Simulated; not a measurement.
# Tuning the hybrid under G0W0: Ge3N4 (Fd-3m)

Wanted: the sensitivity of G0W0 for Ge3N4 (Fd-3m) to the exact-exchange fraction.

Program: an electronic-structure code. Level of theory: G0W0 on a series of starts, plane waves, PAW. Results are calculated unless marked as measured.

Most raw output is cut from this account.

In doubt: masses and optical values from hybrid runs of this build are listed as unsure, which bears on the screening that GW takes from such a start.

## Step 1: The starting structure

The structure is cubic, space group Fd-3m (No. 227). Conventional cell: a = 8.309 Å, b = 8.309 Å, c = 8.309 Å, α = 90.00°, β = 90.00°, γ = 90.00°. Ge has 6 N at 2.01 Å nearest. Nearest to Ge lie 4 N at 1.92 Å. Nearest to N lie 4 Ge at 1.92 to 2.01 Å. Farther neighbours and most contacts between anions are not listed.

As a file:

```xyz
14
Lattice="0.0000 4.1546 4.1546 4.1546 0.0000 4.1546 4.1546 4.1546 0.0000" Properties=species:S:1:pos:R:3 pbc="T T T"
Ge    5.1932    5.1932    5.1932
Ge    5.1932    3.1159    3.1159
Ge    3.1159    3.1159    5.1932
Ge    3.1159    5.1932    3.1159
Ge    0.0000    0.0000    0.0000
Ge    2.0773    2.0773    2.0773
N     3.1840    3.1840    3.1840
N     7.2023    5.2613    5.2613
N     5.1251    5.1251    3.1840
N     5.2613    7.2023    5.2613
N     3.1840    5.1251    5.1251
N     7.2023    7.2023    7.2023
N     5.1251    3.1840    5.1251
N     5.2613    5.2613    7.2023
```

The cell and positions come from the Crystallography Open Database and are kept as given unless a step says otherwise. This is not the form that Ge3N4 usually takes at ambient conditions.

## Step 2: Start PBE

G0W0 replaces the xc potential by the self-energy, built once from these orbitals. Only a window of levels is corrected, while the sums run over the empty bands that the input names. This step takes PAW set soft_1 files.

This step: G0W0 on PBE, plane waves, PAW; PAW set soft_1.

input.yaml reads:

```yaml
crystal:
  lattice:
    - [0.0, 4.15455, 4.15455]
    - [4.15455, 0.0, 4.15455]
    - [4.15455, 4.15455, 0.0]
  atoms:
    - { symbol: Ge, position: [0.625, 0.625, 0.625] }
    - { symbol: Ge, position: [0.125, 0.625, 0.625] }
    - { symbol: Ge, position: [0.625, 0.625, 0.125] }
    - { symbol: Ge, position: [0.625, 0.125, 0.625] }
    - { symbol: Ge, position: [0.0, 0.0, 0.0] }
    - { symbol: Ge, position: [0.25, 0.25, 0.25] }
    - { symbol: "N", position: [0.3832, 0.3832, 0.3832] }
    - { symbol: "N", position: [0.3996, 0.8668, 0.8668] }
    - { symbol: "N", position: [0.3832, 0.3832, 0.8504] }
    - { symbol: "N", position: [0.8668, 0.3996, 0.8668] }
    - { symbol: "N", position: [0.8504, 0.3832, 0.3832] }
    - { symbol: "N", position: [0.8668, 0.8668, 0.8668] }
    - { symbol: "N", position: [0.3832, 0.8504, 0.3832] }
    - { symbol: "N", position: [0.8668, 0.8668, 0.3996] }
kpoints:
  mp_grid: { grid: [4, 4, 4] }
hamiltonian:
  xc: pbe
  pseudopotentials: { kind: paw, paw: { folder: soft_1 } }
scf:
  occupations: { method: fixed }
gw:
  n_empty_bands: 598
  ecut_chi: 150.0
  qp_bands: [v4, c4]
  qp_kpoints: band_edges
  screening: { model: contour_deformation }
```

On the command line:

```bash
$ dft run input.yaml --threads 3 --pin off --max-ram 92160MiB --backend cuda --events-out ev --progress --plain --runs-dir out --devices 1 --max-vram 13GiB
```

It took 84 s on 1 × NVIDIA H100 80GB HBM3 (shared by 6 runs) with 3 threads of AMD EPYC 7R13 (Zen 3), shared host; peak memory 2.1 GiB; 2.2 min of CPU time.

Numbers from this step:

```yaml
bands_summed: 660
rpa_eps_infinity_on_this_mesh_eigenvalues: 7.037, 7.037, 7.037
plane_waves_in_the_screening_matrix: 609
q_points_in_the_mesh: 64
g0w0_gap_on_the_mesh: 2.937 eV
k_of_the_valence_top: 0, 0.25, -0.25
k_of_the_conduction_bottom: 0, 0, 0
starting_gap_on_the_mesh: 1.888 eV
z_at_the_valence_top: 0.7693
z_at_the_conduction_bottom: 0.8152
least_direct_g0w0_gap_on_the_computed_points: 2.969 eV
```

The gap on the mesh goes from 1.89 eV to 2.94 eV, a correction of +1.05 eV, though a band edge has moved to another state.

## Step 3: Start PBE with 10 % exact exchange

The share of exact exchange in the start is moved, to follow start and result together. These starts are built on PBE, whatever the semilocal base run was.

This step: G0W0 on PBE (exact-exchange fraction 0.1), plane waves, PAW; PAW set soft_1.

Edit input.yaml of step 2 so:

```diff
@@ -23,3 +23,3 @@
 hamiltonian:
-  xc: pbe
+  xc: { exchange: pbe, correlation: pbe, exx: { coeff: 0.1 } }
   pseudopotentials: { kind: paw, paw: { folder: soft_1 } }
```

The job ended after 2.8 min (1 × NVIDIA H100 80GB HBM3 (shared by 6 runs) with 3 threads; peak memory 2.6 GiB; 4.3 min of CPU time).

Numbers from this step:

* bands summed: 660
* RPA ε∞ on this mesh (eigenvalues): 6.057, 6.057, 6.057
* plane waves in the screening matrix: 609
* q-points in the mesh: 64
* G0W0 gap on the mesh: 3.223 eV
* k of the valence top: 0, 0.25, -0.25
* k of the conduction bottom: 0, 0, 0
* starting gap on the mesh: 2.669 eV
* Z at the valence top: 0.7865
* Z at the conduction bottom: 0.8301
* least direct G0W0 gap on the computed points: 3.261 eV

Against the run with 4×4×4 mesh, 598 empty bands, screening to 150 eV, PAW set soft_1 files on PBE, the gap moves by +0.29 eV, while the start moved by +0.78 eV.

## Step 4: Start PBE with 20 % exact exchange

This step: G0W0 on PBE (exact-exchange fraction 0.2), plane waves, PAW; PAW set soft_1.

Edit input.yaml of step 3 so:

```diff
@@ -23,3 +23,3 @@
 hamiltonian:
-  xc: { exchange: pbe, correlation: pbe, exx: { coeff: 0.1 } }
+  xc: { exchange: pbe, correlation: pbe, exx: { coeff: 0.2 } }
   pseudopotentials: { kind: paw, paw: { folder: soft_1 } }
```

The job ended after 3.2 min (1 × NVIDIA H100 80GB HBM3 (shared by 6 runs) with 3 threads; peak memory 2.6 GiB).

This step gave:

- bands summed: 660
- RPA ε∞ on this mesh (eigenvalues): 5.352, 5.352, 5.352
- plane waves in the screening matrix: 609
- G0W0 gap on the mesh: 3.495 eV
- k of the valence top: 0, 0.25, -0.25
- k of the conduction bottom: 0, 0, 0
- starting gap on the mesh: 3.485 eV
- least direct G0W0 gap on the computed points: 3.538 eV

Against the run with 4×4×4 mesh, 598 empty bands, screening to 150 eV, PAW set soft_1 files on PBE with 10 % exact exchange, the gap moves by +0.27 eV, while the start moved by +0.82 eV.

## Step 5: Start PBE with 35 % exact exchange

This step: G0W0 on PBE (exact-exchange fraction 0.35), plane waves, PAW; PAW set soft_1.

Edit input.yaml of step 4 so:

```diff
@@ -23,3 +23,3 @@
 hamiltonian:
-  xc: { exchange: pbe, correlation: pbe, exx: { coeff: 0.2 } }
+  xc: { exchange: pbe, correlation: pbe, exx: { coeff: 0.35 } }
   pseudopotentials: { kind: paw, paw: { folder: soft_1 } }
```

Elapsed: 2.6 min, on 1 × NVIDIA H100 80GB HBM3 (shared by 6 runs) with 3 threads; peak memory 2.6 GiB.

Numbers from this step:

| Item | Value |
| --- | --- |
| bands summed | 660 |
| RPA ε∞ on this mesh (eigenvalues) | 4.590, 4.590, 4.590 |
| plane waves in the screening matrix | 609 |
| G0W0 gap on the mesh | 3.882 eV |
| k of the valence top | 0, 0.25, -0.25 |
| k of the conduction bottom | 0, 0, 0 |
| starting gap on the mesh | 4.763 eV |
| least direct G0W0 gap on the computed points | 3.931 eV |

Against the run with 4×4×4 mesh, 598 empty bands, screening to 150 eV, PAW set soft_1 files on PBE with 20 % exact exchange, the gap moves by +0.39 eV, while the start moved by +1.28 eV.

## Step 6: Start PBE with 40 % exact exchange

This step: G0W0 on PBE (exact-exchange fraction 0.4), plane waves, PAW; PAW set soft_1.

Edit input.yaml of step 5 so:

```diff
@@ -23,3 +23,3 @@
 hamiltonian:
-  xc: { exchange: pbe, correlation: pbe, exx: { coeff: 0.35 } }
+  xc: { exchange: pbe, correlation: pbe, exx: { coeff: 0.4 } }
   pseudopotentials: { kind: paw, paw: { folder: soft_1 } }
```

The job ended after 2.3 min (1 × NVIDIA H100 80GB HBM3 (shared by 6 runs) with 3 threads; peak memory 2.8 GiB).

Numbers from this step:

```
bands summed                                 : 660
RPA ε∞ on this mesh (eigenvalues)            : 4.389, 4.389, 4.389
plane waves in the screening matrix          : 609
G0W0 gap on the mesh                         : 4.006 eV
k of the valence top                         : 0, 0.25, -0.25
k of the conduction bottom                   : 0, 0, 0
starting gap on the mesh                     : 5.202 eV
least direct G0W0 gap on the computed points : 4.057 eV
```

Against the run with 4×4×4 mesh, 598 empty bands, screening to 150 eV, PAW set soft_1 files on PBE with 35 % exact exchange, the gap moves by +0.12 eV, while the start moved by +0.44 eV.

## Step 7: Start PBE with 60 % exact exchange

This step: G0W0 on PBE (exact-exchange fraction 0.6), plane waves, PAW; PAW set soft_1.

Edit input.yaml of step 6 so:

```diff
@@ -23,3 +23,3 @@
 hamiltonian:
-  xc: { exchange: pbe, correlation: pbe, exx: { coeff: 0.4 } }
+  xc: { exchange: pbe, correlation: pbe, exx: { coeff: 0.6 } }
   pseudopotentials: { kind: paw, paw: { folder: soft_1 } }
```

Wall time 2.5 min (1 × NVIDIA H100 80GB HBM3 (shared by 6 runs) with 3 threads); peak memory 2.8 GiB; 3.6 min of CPU time.

This step gave:

```
bands summed                                 : 660
RPA ε∞ on this mesh (eigenvalues)            : 3.756, 3.756, 3.756
plane waves in the screening matrix          : 609
G0W0 gap on the mesh                         : 4.481 eV
k of the valence top                         : 0, 0.25, -0.25
k of the conduction bottom                   : 0, 0, 0
starting gap on the mesh                     : 6.851 eV
least direct G0W0 gap on the computed points : 4.537 eV
```

Against the run with 4×4×4 mesh, 598 empty bands, screening to 150 eV, PAW set soft_1 files on PBE with 40 % exact exchange, the gap moves by +0.48 eV, while the start moved by +1.65 eV.

## Step 8: Start Hartree-Fock

This step: G0W0 on Hartree-Fock, plane waves, PAW; PAW set soft_1.

Edit input.yaml of step 7 so:

```diff
@@ -23,3 +23,3 @@
 hamiltonian:
-  xc: { exchange: pbe, correlation: pbe, exx: { coeff: 0.6 } }
+  xc: hf
   pseudopotentials: { kind: paw, paw: { folder: soft_1 } }
```

Elapsed: 2 min, on 1 × NVIDIA H100 80GB HBM3 (shared by 6 runs) with 3 threads; peak memory 2.8 GiB; 2.9 min of CPU time.

Numbers from this step:

* bands summed: 660
* RPA ε∞ on this mesh (eigenvalues): 2.916, 2.916, 2.916
* plane waves in the screening matrix: 609
* G0W0 gap on the mesh: 5.213 eV
* k of the valence top: 0, 0.25, -0.25
* k of the conduction bottom: 0, 0, 0
* starting gap on the mesh: 10.55 eV
* least direct G0W0 gap on the computed points: 5.278 eV

Against the run with 4×4×4 mesh, 598 empty bands, screening to 150 eV, PAW set soft_1 files on PBE with 60 % exact exchange, the gap moves by +0.73 eV, while the start moved by +3.70 eV.

## Step 9: The series

All with 4×4×4 mesh, 598 empty bands, screening to 150 eV, PAW set soft_1 files. The hybrids mix exact exchange into PBE; the row at zero is PBE, and that at one is Hartree-Fock, without correlation. Times are wall times on 1 × NVIDIA H100 80GB HBM3 (shared by 6 runs) with 3 threads of AMD EPYC 7R13 (Zen 3), shared host, good to a factor of about two.

```
exact-exchange fraction  starting gap (eV)  G0W0 gap (eV)  shift (eV)  mean RPA ε∞     time
                      0               1.89           2.94       +1.05         7.04     84 s
                    0.1               2.67           3.22       +0.55         6.06  2.8 min
                    0.2               3.48           3.49       +0.01         5.35  3.2 min
                   0.35               4.76           3.88       −0.88         4.59  2.6 min
                    0.4               5.20           4.01       −1.20         4.39  2.3 min
                    0.6               6.85           4.48       −2.37         3.76  2.5 min
                      1              10.55           5.21       −5.33         2.92    2 min
```

How the two edges are built up, in eV (the quasiparticle level is the starting level plus Σx plus Σc less Vxc):

```
         run               edge  start      Σx     Σc     Vxc     Z     QP
         PBE        valence top  11.53  -22.29   2.95  -18.90  0.77  11.09
         PBE  conduction bottom  13.67  -10.89  -3.87  -15.13  0.82  14.03
Hartree-Fock        valence top   7.95  -22.46   2.16  -22.45  0.88  10.10
Hartree-Fock  conduction bottom  18.50   -9.01  -3.21   -9.02  0.90  15.31
```

For a hybrid start, Vxc holds its share of exact exchange. Where G0W0 reorders the edges (PBE), the two states listed lie further apart at the start than the starting gap.

## Step 10: Outcome

| Quantity | Value |
| --- | --- |
| PBE | start 1.89 eV, G0W0 2.94 eV |
| PBE with 10 % exact exchange | start 2.67 eV, G0W0 3.22 eV |
| PBE with 20 % exact exchange | start 3.48 eV, G0W0 3.49 eV |
| PBE with 35 % exact exchange | start 4.76 eV, G0W0 3.88 eV |
| PBE with 40 % exact exchange | start 5.20 eV, G0W0 4.01 eV |
| PBE with 60 % exact exchange | start 6.85 eV, G0W0 4.48 eV |
| Hartree-Fock | start 10.55 eV, G0W0 5.21 eV |
| known limits | not at the basis limit; no spin-orbit coupling |

From 0 to 1 the starting gap changes by +8.66 eV and the G0W0 gap by +2.28 eV, while the mean ε∞ goes from 7.04 to 2.92. At 0.2 the correction is only +0.01 eV: that start nearly reproduces itself. Bands and cutoff are finite, so the gap is not at the basis limit. The miss can reach some tenths of an eV and take either sign; the mesh is an error of its own. The program warns that the mesh is coarse for exact exchange, which bears on the hybrid start's gap. The many-body steps are scalar-relativistic: spin-orbit coupling is not in them.

[Paths, hosts, dates, memory and timing lines, banners, echoed tables and standing remarks are left out of the program output.]

[Logs are printed without paths, hosts, clocks, repeated set-up lines and the standing remarks that a program may print on its own settings, such as how far it seeks lower states.]

[Runs of the session that timed out or met a known fault of the program may be left out.]

[Cells called generated may have been cut or substituted from an entry of the Crystallography Open Database or the Materials Project.]

[Hosts, paths, dates, database ids (printed as entryN), source tags and the programs' standing remarks are cut or masked in the printed files.]
